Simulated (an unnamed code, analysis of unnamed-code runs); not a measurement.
# SnO2 (P4_2/mnm), nudged elastic band: V_O hop (2.9 Å) (q = 0), part 3 of 5

Wanted: path and barrier of a jump of O in SnO2 (P4_2/mnm) at charge 0. The case: V_O hop (2.9 Å), in a cell of 72 host atoms with 1 O taken out.

unnamed code; plane-wave PAW DFT, PBEsol; nudged elastic band between two relaxed defect structures; PAW set soft_1.

So far: The structure; Relaxation of the start point, charge 0; Relaxation of the end point, charge 0.

## 4. Nudged elastic band, charge 0

5 movable images are laid between the ends on a pair-potential path, which keeps atoms from colliding in the first guess. Each image feels the true force across the path and a spring force along it. The highest image is set to climb to the top of the path.

This step: plane-wave PAW DFT, PBEsol; nudged elastic band between two relaxed defect structures; PAW set soft_1.

q0.neb/input.yaml reads:

```yaml
crystal:
  lattice:
    - [9.53562392, 0.0, 0.0]
    - [0.0, 9.53562392, 0.0]
    - [0.0, 0.0, 9.63570775]
  atoms:
    - { symbol: Sn, position: [0.24964582, 0.25021909, 0.16657988] }
    - { symbol: Sn, position: [0.0002411, 0.00013628, -6.231e-05] }
    - { symbol: O, position: [0.09641752, 0.4030653, 0.16601999] }
    - { symbol: O, position: [0.40242279, 0.09656528, 0.16759053] }
    - { symbol: O, position: [0.15344356, 0.15278493, -0.00011466] }
    - { symbol: O, position: [0.34769787, 0.34623838, 0.00029496] }
    - { symbol: Sn, position: [0.24854201, 0.24794095, 0.50002063] }
    - { symbol: Sn, position: [-0.00011968, 0.0003216, 0.33288524] }
    - { symbol: O, position: [0.09602005, 0.40198321, 0.49994157] }
    - { symbol: O, position: [0.40265684, 0.09586437, 0.49998151] }
    - { symbol: O, position: [0.15272939, 0.15235047, 0.33295383] }
    - { symbol: O, position: [0.34406148, 0.3482355, 0.33486525] }
    - { symbol: Sn, position: [0.24984667, 0.25057756, 0.83360723] }
    - { symbol: Sn, position: [-5.87e-06, 0.0005108, 0.66702765] }
    - { symbol: O, position: [0.09646099, 0.40323251, 0.83401156] }
    - { symbol: O, position: [0.40300586, 0.09732825, 0.832406] }
    - { symbol: O, position: [0.15294044, 0.15238201, 0.66716607] }
    - { symbol: O, position: [0.34385926, 0.34896015, 0.6651496] }
    - { symbol: Sn, position: [0.25046683, 0.75006294, 0.16597451] }
    - { symbol: Sn, position: [-0.00078984, 0.50080111, -2.915e-05] }
    - { symbol: O, position: [0.09746129, 0.90296144, 0.16725053] }
    - { symbol: O, position: [0.40333758, 0.59801708, 0.16505758] }
    - { symbol: O, position: [0.15221662, 0.65372176, 5.486e-05] }
    - { symbol: O, position: [0.34656457, 0.84815263, -9.144e-05] }
    - { symbol: Sn, position: [0.24979231, 0.75056598, 0.49997494] }
    - { symbol: Sn, position: [-4.005e-05, 0.49912554, 0.33324511] }
    - { symbol: O, position: [0.09776155, 0.90257526, 0.49997642] }
    - { symbol: O, position: [0.15705487, 0.64952363, 0.33373597] }
    - { symbol: O, position: [0.35152502, 0.8426911, 0.33409614] }
    - { symbol: Sn, position: [0.25023469, 0.74990041, 0.8339941] }
    - { symbol: Sn, position: [-9.189e-05, 0.49897719, 0.66662408] }
    - { symbol: O, position: [0.09738513, 0.90289311, 0.83268708] }
    - { symbol: O, position: [0.40231065, 0.59708134, 0.83489857] }
    - { symbol: O, position: [0.15763906, 0.6488113, 0.66585885] }
    - { symbol: O, position: [0.35078433, 0.84331531, 0.66621987] }
    - { symbol: Sn, position: [0.74944443, 0.25101562, 0.16665587] }
    - { symbol: Sn, position: [0.49951914, 0.00113741, -7.257e-05] }
    - { symbol: O, position: [0.59579953, 0.40464437, 0.16928531] }
    - { symbol: O, position: [0.90304412, 0.09742285, 0.16613143] }
    - { symbol: O, position: [0.65145644, 0.15545091, -2.193e-05] }
    - { symbol: O, position: [0.84487267, 0.34888471, -0.00011071] }
    - { symbol: Sn, position: [0.75097131, 0.2493498, 0.49993163] }
    - { symbol: Sn, position: [0.50135998, 0.00042049, 0.33329262] }
    - { symbol: O, position: [0.59712363, 0.40324084, 0.49990492] }
    - { symbol: O, position: [0.90379177, 0.09657369, 0.49992538] }
    - { symbol: O, position: [0.65365836, 0.15313803, 0.33294902] }
    - { symbol: O, position: [0.84692772, 0.34695488, 0.33316146] }
    - { symbol: Sn, position: [0.74926492, 0.25096775, 0.83320616] }
    - { symbol: Sn, position: [0.50119907, 0.0004039, 0.66667417] }
    - { symbol: O, position: [0.59565946, 0.40461215, 0.83048886] }
    - { symbol: O, position: [0.90293392, 0.0973777, 0.83373046] }
    - { symbol: O, position: [0.65341178, 0.153378, 0.66672637] }
    - { symbol: O, position: [0.84715686, 0.34669917, 0.66691056] }
    - { symbol: Sn, position: [0.74978269, 0.75051442, 0.16625865] }
    - { symbol: Sn, position: [0.50114314, 0.49918411, -9.846e-05] }
    - { symbol: O, position: [0.5971013, 0.90390483, 0.16589028] }
    - { symbol: O, position: [0.90305489, 0.59733638, 0.16750696] }
    - { symbol: O, position: [0.654146, 0.65262106, -0.00038222] }
    - { symbol: O, position: [0.84754824, 0.84696445, -1.531e-05] }
    - { symbol: Sn, position: [0.75243077, 0.75181687, 0.49988695] }
    - { symbol: Sn, position: [0.4978176, 0.50230801, 0.33488438] }
    - { symbol: O, position: [0.59831188, 0.90429145, 0.49997488] }
    - { symbol: O, position: [0.90454068, 0.59770346, 0.49991623] }
    - { symbol: O, position: [0.65136643, 0.65653226, 0.33474899] }
    - { symbol: O, position: [0.84795295, 0.84740076, 0.33271963] }
    - { symbol: Sn, position: [0.7501267, 0.75070629, 0.83333187] }
    - { symbol: Sn, position: [0.49784474, 0.50276426, 0.66485038] }
    - { symbol: O, position: [0.59721192, 0.9038808, 0.83386201] }
    - { symbol: O, position: [0.90377935, 0.59793503, 0.83232936] }
    - { symbol: O, position: [0.65218961, 0.65630435, 0.66505304] }
    - { symbol: O, position: [0.84801369, 0.84765068, 0.66695586] }
basis:
  ecutwfc: 420
  xc_grid: 2
hamiltonian:
  xc: pbesol
  pseudopotentials: { kind: paw, paw: { folder: soft_1 }, xc_functional: pbe }
kpoints:
  mp_grid: { grid: [1, 1, 1], shift: [0.25, 0.25, 0.25] }
scf:
  occupations: { method: fixed }
  max_iter: 150
output:
  forces: true
neb:
  images: 5
  f_tol: 0.04
  climbing: true
  initial_path: idpp
  max_iterations: 45
  order_check: false
  final_atoms:
    - { symbol: Sn, position: [0.2520046, 0.25243762, 0.16855285] }
    - { symbol: Sn, position: [0.00070475, 0.00120581, -7.017e-05] }
[... 4 atom lines left out ...]
    - { symbol: Sn, position: [0.25201516, 0.25252219, 0.49798587] }
[... 1 atom line left out ...]
    - { symbol: O, position: [0.09862784, 0.40699467, 0.49817729] }
[... 2 atom lines left out ...]
    - { symbol: O, position: [0.39899841, 0.59313368, 0.49890684] }
[... 5 atom lines left out ...]
    - { symbol: O, position: [0.34702844, 0.34753355, 0.66824075] }
[... 3 atom lines left out ...]
    - { symbol: O, position: [0.39837304, 0.59241747, 0.1676678] }
[... 2 atom lines left out ...]
    - { symbol: Sn, position: [0.24872358, 0.75059156, 0.49990144] }
[... 2 atom lines left out ...]
    - { symbol: O, position: [0.15146241, 0.65455584, 0.33326366] }
[... 9 atom lines left out ...]
    - { symbol: O, position: [0.59191308, 0.39886312, 0.16765952] }
[... 5 atom lines left out ...]
    - { symbol: O, position: [0.59267998, 0.39943, 0.49889997] }
[... 16 atom lines left out ...]
    - { symbol: Sn, position: [0.50200465, 0.50247175, 0.33335008] }
[... 2 atom lines left out ...]
    - { symbol: O, position: [0.65305791, 0.65357207, 0.33314539] }
[... 2 atom lines left out ...]
    - { symbol: Sn, position: [0.49942825, 0.49989725, 0.66721348] }
[... 3 atom lines left out ...]
    - { symbol: O, position: [0.84714435, 0.84758007, 0.66765703] }
```

On the command line:

```sh
> dft run input.yaml --threads 4 --pin off --max-ram 8478MiB --backend cpu --events-out ev --progress --plain --runs-dir out
```

Numbers of over 12 decimals in the logs are rounded to 6 here.

The log of the run:

```text
[...]
Warning: neb: disabling space-group detection — the band's intermediate images generally break the endpoint symmetry, so the full k-mesh is solved, and no spatial operation symmetrises the density, except that a semilocal band can use its path's symmetry [...]
[...]
parallel-image band execution: 3 concurrent image workers
NEB image 0
Crystal: 71 atoms, lattice volume = 876.157 Å³
Basis set: ecut = 420 eV, 17081 PW (Γ), exchange–correlation on 128×128×144 points (8 copies of the dense FFT grid, shifted against one another)
Bands: 380, of which v1, the nominal top of the filled ones, is band 309 counted from 1 (308 counted from 0)
Symmetry: 1 space group operations
k-points: 1
[...]
SCF iter   1: F=—  HF=-169163.100979 eV  |F-HF|=—  |Δ(HF+E_count)|=         —  Δρ=6.73e-2  dr2=2.96e1  ethr=3.10e-3  ⟨swp⟩=4.0  Hψ=1226  notcnv=0  defer=68
[...]
SCF iter  12: F=-169156.565990 eV  HF=-169156.565990 eV  |F-HF|=3.06e-9  |Δ(HF+E_count)|=   1.74e-8  Δρ=7.69e-7  dr2=5.12e-9  ethr=1.62e-11  ⟨swp⟩=4.0  Hψ=974  notcnv=0
SCF 1 converged in 12 iterations: F = -169156.565990 eV  dr2 = 5.12e-9
[...]
NSCF: frozen V_eff on 1 k-points
NEB image 6
SCF iter   1: F=—  HF=-169163.171049 eV  |F-HF|=—  |Δ(HF+E_count)|=         —  Δρ=6.74e-2  dr2=2.97e1  ethr=3.10e-3  ⟨swp⟩=4.0  Hψ=1367  notcnv=0  defer=69
[...]
SCF iter  11: F=-169156.606506 eV  HF=-169156.606506 eV  |F-HF|=1.42e-8  |Δ(HF+E_count)|=   4.92e-8  Δρ=3.03e-6  dr2=7.48e-8  ethr=1.62e-11  ⟨swp⟩=3.0  Hψ=1284  notcnv=0
SCF 2 converged in 11 iterations: F = -169156.606506 eV  dr2 = 7.48e-8
[...]
NEB end point (image 0): max|allowed force component| = 1.586e-2 eV/Å (the criterion of neb.relax_end_points is 1.000e-2)
NEB end point (image 6): max|allowed force component| = 1.349e-2 eV/Å (the criterion of neb.relax_end_points is 1.000e-2)
NEB image 1
[...]
SCF iter   1: F=—  HF=-169162.181856 eV  |F-HF|=—  |Δ(HF+E_count)|=         —  Δρ=6.74e-2  dr2=2.99e1  ethr=3.10e-3  ⟨swp⟩=4.0  Hψ=1219  notcnv=0  defer=69
[...]
SCF iter  12: F=-169155.576033 eV  HF=-169155.576033 eV  |F-HF|=9.31e-10  |Δ(HF+E_count)|=   6.19e-8  Δρ=1.65e-6  dr2=2.41e-8  ethr=1.62e-11  ⟨swp⟩=4.0  Hψ=1144  notcnv=0
SCF 3 converged in 12 iterations: F = -169155.576033 eV  dr2 = 2.41e-8
NEB image 2
[...]
SCF iter   1: F=—  HF=-169160.861831 eV  |F-HF|=—  |Δ(HF+E_count)|=         —  Δρ=6.76e-2  dr2=3.02e1  ethr=3.10e-3  ⟨swp⟩=4.0  Hψ=1216  notcnv=0  defer=69
[...]
SCF iter  12: F=-169154.150482 eV  HF=-169154.150482 eV  |F-HF|=1.57e-8  |Δ(HF+E_count)|=   6.98e-8  Δρ=1.84e-6  dr2=3.12e-8  ethr=1.62e-11  ⟨swp⟩=4.0  Hψ=1144  notcnv=0
SCF 4 converged in 12 iterations: F = -169154.150482 eV  dr2 = 3.12e-8
NEB image 3
[...]
SCF iter   1: F=—  HF=-169160.398437 eV  |F-HF|=—  |Δ(HF+E_count)|=         —  Δρ=6.75e-2  dr2=3.00e1  ethr=3.10e-3  ⟨swp⟩=4.0  Hψ=1217  notcnv=0  defer=68
[...]
SCF iter  13: F=-169153.676966 eV  HF=-169153.676966 eV  |F-HF|=1.08e-9  |Δ(HF+E_count)|=   3.14e-9  Δρ=7.18e-7  dr2=4.51e-9  ethr=1.62e-11  ⟨swp⟩=4.0  Hψ=1011  notcnv=0
SCF 5 converged in 13 iterations: F = -169153.676966 eV  dr2 = 4.51e-9
NEB image 4
SCF iter   1: F=—  HF=-169161.224004 eV  |F-HF|=—  |Δ(HF+E_count)|=         —  Δρ=6.75e-2  dr2=3.01e1  ethr=3.10e-3  ⟨swp⟩=4.0  Hψ=1225  notcnv=0  defer=68
[...]
SCF iter  12: F=-169154.521158 eV  HF=-169154.521158 eV  |F-HF|=7.97e-9  |Δ(HF+E_count)|=   8.73e-8  Δρ=2.21e-6  dr2=4.12e-8  ethr=1.62e-11  ⟨swp⟩=4.0  Hψ=1144  notcnv=0
SCF 6 converged in 12 iterations: F = -169154.521158 eV  dr2 = 4.12e-8
NEB image 5
[...]
SCF iter   1: F=—  HF=-169162.469741 eV  |F-HF|=—  |Δ(HF+E_count)|=         —  Δρ=6.74e-2  dr2=2.99e1  ethr=3.10e-3  ⟨swp⟩=4.0  Hψ=1224  notcnv=0  defer=69
[...]
SCF iter  11: F=-169155.847562 eV  HF=-169155.847562 eV  |F-HF|=3.76e-8  |Δ(HF+E_count)|=   2.69e-7  Δρ=2.88e-6  dr2=8.75e-8  ethr=1.62e-11  ⟨swp⟩=3.0  Hψ=1348  notcnv=0
SCF 7 converged in 11 iterations: F = -169155.847562 eV  dr2 = 8.75e-8
NEB iter   1: max|band force component| = 3.323e0 eV/Å  barrier→ = 2.8890 eV  barrier← = 2.9295 eV  Δτ_max = 0.1987 Å  (83 SCF iters)
NEB image 1
[...]
iter 1 solved again at ethr=2.74e-5 eV; its pass at ethr=3.10e-3 eV (dr2=1.69e-1 eV) is discarded
[...]
SCF iter   9: F=-169156.040489 eV  HF=-169156.040489 eV  |F-HF|=1.51e-8  |Δ(HF+E_count)|=   3.61e-8  Δρ=3.15e-6  dr2=7.92e-8  ethr=1.62e-11  ⟨swp⟩=3.0  Hψ=1374  notcnv=0
SCF 8 converged in 9 iterations: F = -169156.040489 eV  dr2 = 7.92e-8
NEB image 2
[...]
SCF iter  10: F=-169154.976582 eV  HF=-169154.976582 eV  |F-HF|=1.55e-8  |Δ(HF+E_count)|=   1.01e-7  Δρ=2.16e-6  dr2=3.84e-8  ethr=1.62e-11  ⟨swp⟩=4.0  Hψ=1144  notcnv=0
SCF 9 converged in 10 iterations: F = -169154.976582 eV  dr2 = 3.84e-8
NEB image 3
[...]
SCF iter  11: F=-169154.510646 eV  HF=-169154.510646 eV  |F-HF|=3.55e-9  |Δ(HF+E_count)|=   4.60e-9  Δρ=1.30e-6  dr2=1.38e-8  ethr=1.62e-11  ⟨swp⟩=4.0  Hψ=1066  notcnv=0
SCF 10 converged in 11 iterations: F = -169154.510646 eV  dr2 = 1.38e-8
NEB image 4
[...]
SCF iter  10: F=-169155.172148 eV  HF=-169155.172148 eV  |F-HF|=9.23e-9  |Δ(HF+E_count)|=   4.94e-8  Δρ=2.42e-6  dr2=4.60e-8  ethr=1.62e-11  ⟨swp⟩=4.0  Hψ=1144  notcnv=0
SCF 11 converged in 10 iterations: F = -169155.172148 eV  dr2 = 4.60e-8
NEB image 5
[...]
SCF iter   9: F=-169156.226664 eV  HF=-169156.226664 eV  |F-HF|=1.35e-8  |Δ(HF+E_count)|=   1.08e-8  Δρ=2.73e-6  dr2=5.81e-8  ethr=1.62e-11  ⟨swp⟩=3.0  Hψ=1356  notcnv=0
SCF 12 converged in 9 iterations: F = -169156.226664 eV  dr2 = 5.81e-8
NEB iter   2: max|band force component| = 1.125e0 eV/Å  barrier→ = 2.0553 eV  barrier← = 2.0959 eV  Δτ_max = 0.1167 Å  (49 SCF iters)
NEB image 1
[...]
SCF iter   9: F=-169156.091674 eV  HF=-169156.091674 eV  |F-HF|=2.01e-9  |Δ(HF+E_count)|=   1.63e-8  Δρ=1.31e-6  dr2=1.36e-8  ethr=1.62e-11  ⟨swp⟩=3.0  Hψ=1302  notcnv=0
SCF 13 converged in 9 iterations: F = -169156.091674 eV  dr2 = 1.36e-8
NEB image 2
[...]
SCF iter  10: F=-169155.088628 eV  HF=-169155.088628 eV  |F-HF|=3.93e-9  |Δ(HF+E_count)|=   2.29e-8  Δρ=1.36e-6  dr2=1.55e-8  ethr=1.62e-11  ⟨swp⟩=4.0  Hψ=1130  notcnv=0
SCF 14 converged in 10 iterations: F = -169155.088628 eV  dr2 = 1.55e-8
NEB image 3
[...]
SCF 35 converged in 7 iterations: F = -169154.761002 eV  dr2 = 3.87e-8
NEB image 4
[...]
SCF iter   7: F=-169155.282257 eV  HF=-169155.282257 eV  |F-HF|=5.82e-10  |Δ(HF+E_count)|=   2.20e-8  Δρ=1.85e-6  dr2=2.92e-8  ethr=1.62e-11  ⟨swp⟩=4.0  Hψ=1144  notcnv=0
SCF 36 converged in 7 iterations: F = -169155.282257 eV  dr2 = 2.92e-8
NEB image 5
[...]
SCF iter   6: F=-169156.294596 eV  HF=-169156.294596 eV  |F-HF|=2.90e-8  |Δ(HF+E_count)|=   4.39e-8  Δρ=3.42e-6  dr2=9.21e-8  ethr=1.62e-11  ⟨swp⟩=3.0  Hψ=1553  notcnv=0
SCF 37 converged in 6 iterations: F = -169156.294596 eV  dr2 = 9.21e-8
NEB image 1
[...]
NEB image 2
[...]
NEB image 4
[...]
NEB image 5
[...]
NEB image 3
[...]
the band table was solved once a step of the walk had ended and its energy, with any forces and stress, was formed, with the checks that follow a solve (1653 applications of the Hamiltonian). They found nothing against the state; [...]
NEB iter   7: max|band force component| = 3.180e-2 eV/Å  barrier→ = 1.8050 eV  barrier← = 1.8455 eV  CI = image 3  Δτ_max = 0.0000 Å  (32 SCF iters)
SCF converged after 7 iterations
Free energy (F): -169154.761002 eV
[...]
Internal energy: -169154.761002 eV  (E = F + TS)
E sigma→0 (E₀):  -169154.761002 eV
Fermi energy:    10.665393 eV
[...]
--- Forces (eV/Å), atoms counted from 1 ---
  atom   1  Sn    -0.00347901    -0.00461453     0.00563737
  atom   2  Sn    -0.00144116    -0.00019649     0.00049688
  [... 4 atoms left out ...]
  atom   7  Sn    -0.00049854     0.02149361    -0.00092566
  [... 1 atom left out ...]
  atom   9  O     -0.00310097     0.00353043    -0.00021575
  [... 2 atoms left out ...]
  atom  12  O      0.00863675    -0.01954064     0.01543938
  [... 5 atoms left out ...]
  atom  18  O      0.00499714    -0.00083054     0.00135299
  [... 3 atoms left out ...]
  atom  22  O      0.00130232     0.00050255     0.00658747
  [... 2 atoms left out ...]
  atom  25  Sn    -0.00652319    -0.00227971    -0.00444380
  [... 2 atoms left out ...]
  atom  28  O     -0.00198502     0.00469763     0.00114446
  [... 15 atoms left out ...]
  atom  44  O     -0.00464586     0.00934807    -0.00512115
  [... 16 atoms left out ...]
  atom  61  Sn    -0.00700120    -0.00150354    -0.01978158
  [... 5 atoms left out ...]
  atom  67  Sn    -0.01258999    -0.00599596     0.00700929
  [... 4 atoms left out ...]
  max |Σ_I F_I| component: 9.75e-5 eV/Å
--- Band table (eV) ---
[...]
this run last wrote the band of iteration 7 to <dir>
--- NEB band (7 images, 7 band iterations, 330 SCF iterations) ---
  forward barrier  = 1.804988 eV
  backward barrier = 1.845504 eV
  climbing image's point = of an order that was not read
  energies are F+E_penalty+E_count in eV, relative to image 0
  image     s (Å)  Δ vs image 0  max|band force component| (eV/Å)
      0    0.0000      0.000000                                 —
      1    0.5489      0.491571                          1.040e-2
      2    1.0981      1.435315                          1.412e-2
  *   3    1.6473      1.804988                          2.159e-2
      4    2.2000      1.283733                          3.180e-2
      5    2.7528      0.271394                          1.856e-2
      6    3.3057     -0.040516                                 —
  climbing-image geometry (image 3):
  cell:  # Å, volume = 876.1568 Å³
    - [9.53562392, 0.0, 0.0]
    - [0.0, 9.53562392, 0.0]
    - [0.0, 0.0, 9.63570775]
  atoms:
    - { symbol: Sn, position: [0.241953, 0.244700, 0.159304] }
    - { symbol: Sn, position: [0.000486, -0.005763, -0.001209] }
    - { symbol: O, position: [0.100986, 0.407819, 0.169086] }
    - { symbol: O, position: [0.402799, 0.099827, 0.168923] }
    - { symbol: O, position: [0.148990, 0.150230, -0.002671] }
    - { symbol: O, position: [0.345187, 0.345520, 0.000324] }
    - { symbol: Sn, position: [0.254223, 0.266638, 0.503583] }
    - { symbol: Sn, position: [0.003177, 0.002675, 0.332676] }
    - { symbol: O, position: [0.083800, 0.398650, 0.501843] }
    - { symbol: O, position: [0.404633, 0.106961, 0.496591] }
    - { symbol: O, position: [0.159821, 0.162395, 0.336533] }
    - { symbol: O, position: [0.345598, 0.462363, 0.435168] }
    - { symbol: Sn, position: [0.246304, 0.248105, 0.833982] }
    - { symbol: Sn, position: [0.001679, 0.003465, 0.667137] }
    - { symbol: O, position: [0.095408, 0.404124, 0.834473] }
    - { symbol: O, position: [0.399251, 0.093673, 0.834121] }
    - { symbol: O, position: [0.154094, 0.156506, 0.663940] }
    - { symbol: O, position: [0.352429, 0.343416, 0.678327] }
    - { symbol: Sn, position: [0.252111, 0.747403, 0.165555] }
    - { symbol: Sn, position: [-0.001231, 0.501798, 0.000283] }
    - { symbol: O, position: [0.103813, 0.906982, 0.167376] }
    - { symbol: O, position: [0.403572, 0.592528, 0.165372] }
    - { symbol: O, position: [0.152613, 0.654165, -0.001662] }
    - { symbol: O, position: [0.349230, 0.844779, -9.467744247469998e-5] }
    - { symbol: Sn, position: [0.240713, 0.750887, 0.497872] }
    - { symbol: Sn, position: [-0.003456, 0.501324, 0.334323] }
    - { symbol: O, position: [0.097532, 0.906970, 0.499920] }
    - { symbol: O, position: [0.144898, 0.658997, 0.330716] }
    - { symbol: O, position: [0.354770, 0.836315, 0.336555] }
    - { symbol: Sn, position: [0.252792, 0.749125, 0.831388] }
    - { symbol: Sn, position: [-0.004200, 0.500187, 0.668227] }
    - { symbol: O, position: [0.100499, 0.902890, 0.830604] }
    - { symbol: O, position: [0.404082, 0.595028, 0.829107] }
    - { symbol: O, position: [0.157237, 0.646744, 0.664396] }
    - { symbol: O, position: [0.351281, 0.841023, 0.660571] }
    - { symbol: Sn, position: [0.752449, 0.246033, 0.165927] }
    - { symbol: Sn, position: [0.499835, -0.000153, -0.000565] }
    - { symbol: O, position: [0.592871, 0.394191, 0.163120] }
    - { symbol: O, position: [0.907907, 0.097067, 0.165763] }
    - { symbol: O, position: [0.654394, 0.150698, -0.000330] }
    - { symbol: O, position: [0.848170, 0.346206, 0.001616] }
    - { symbol: Sn, position: [0.753702, 0.248501, 0.500440] }
    - { symbol: Sn, position: [0.500324, 0.000539, 0.334181] }
    - { symbol: O, position: [0.609978, 0.410249, 0.499568] }
    - { symbol: O, position: [0.904763, 0.096957, 0.499063] }
    - { symbol: O, position: [0.653001, 0.154603, 0.333392] }
    - { symbol: O, position: [0.844851, 0.348104, 0.331206] }
    - { symbol: Sn, position: [0.752104, 0.247982, 0.834710] }
    - { symbol: Sn, position: [0.498043, 0.003488, 0.665504] }
    - { symbol: O, position: [0.601402, 0.403117, 0.835791] }
    - { symbol: O, position: [0.904882, 0.095938, 0.834301] }
    - { symbol: O, position: [0.651912, 0.155525, 0.666926] }
    - { symbol: O, position: [0.846573, 0.345612, 0.669137] }
    - { symbol: Sn, position: [0.750256, 0.753176, 0.165461] }
    - { symbol: Sn, position: [0.498001, 0.499779, -0.002509] }
    - { symbol: O, position: [0.596763, 0.904970, 0.166641] }
    - { symbol: O, position: [0.899253, 0.596604, 0.166856] }
    - { symbol: O, position: [0.651285, 0.653464, 0.000524] }
    - { symbol: O, position: [0.846657, 0.846093, -0.001554] }
    - { symbol: Sn, position: [0.753254, 0.756612, 0.500794] }
    - { symbol: Sn, position: [0.516651, 0.499420, 0.326281] }
    - { symbol: O, position: [0.598577, 0.907690, 0.500529] }
    - { symbol: O, position: [0.901211, 0.600217, 0.500952] }
    - { symbol: O, position: [0.649571, 0.661487, 0.335101] }
    - { symbol: O, position: [0.848979, 0.849662, 0.331862] }
    - { symbol: Sn, position: [0.745899, 0.749987, 0.831947] }
    - { symbol: Sn, position: [0.505883, 0.490925, 0.667992] }
    - { symbol: O, position: [0.595709, 0.904123, 0.831616] }
    - { symbol: O, position: [0.900240, 0.598430, 0.833358] }
    - { symbol: O, position: [0.646334, 0.656783, 0.661451] }
    - { symbol: O, position: [0.848596, 0.848666, 0.668624] }
```

Elapsed: 19 min, on 4 threads of Arm Neoverse V1, shared host; peak memory 5 GiB.

In the SCF lines HF is the Harris–Foulkes energy and dr2 the Hartree energy of the density residual, in eV; the loop may stop once dr2 is under the threshold and the program's other checks hold. Hψ counts applications of the Hamiltonian.

Images along the path:

| image | path (Å) | energy (eV) | O12: x, y, z (Å) |
| --- | --- | --- | --- |
| 0 | 0.000 | 0.0000 | 3.281, 3.321, 3.227 |
| 1 | 0.549 | 0.4916 | 3.165, 3.685, 3.450 |
| 2 | 1.098 | 1.4353 | 3.199, 4.043, 3.817 |
| 3 | 1.647 | 1.8050 | 3.295, 4.409, 4.193 |
| 4 | 2.200 | 1.2837 | 3.415, 4.846, 4.475 |
| 5 | 2.753 | 0.2714 | 3.571, 5.291, 4.689 |
| 6 | 3.306 | -0.0405 | 3.805, 5.656, 4.807 |

Numbers from this step:

```
free energy      : -169154.7610 eV
barrier forward  : 1.805 eV
barrier backward : 1.846 eV
end less start   : -0.04052 eV
hop length       : 2.868 Å
```

(Continued in part 4 of 5.)

[Logs are printed without paths, hosts, clocks, repeated set-up lines and the standing remarks that a program may print on its own settings, such as how far it seeks lower states.]

[Hosts, paths, dates, database ids (printed as entryN), source tags and the programs' standing remarks are cut or masked in the printed files.]
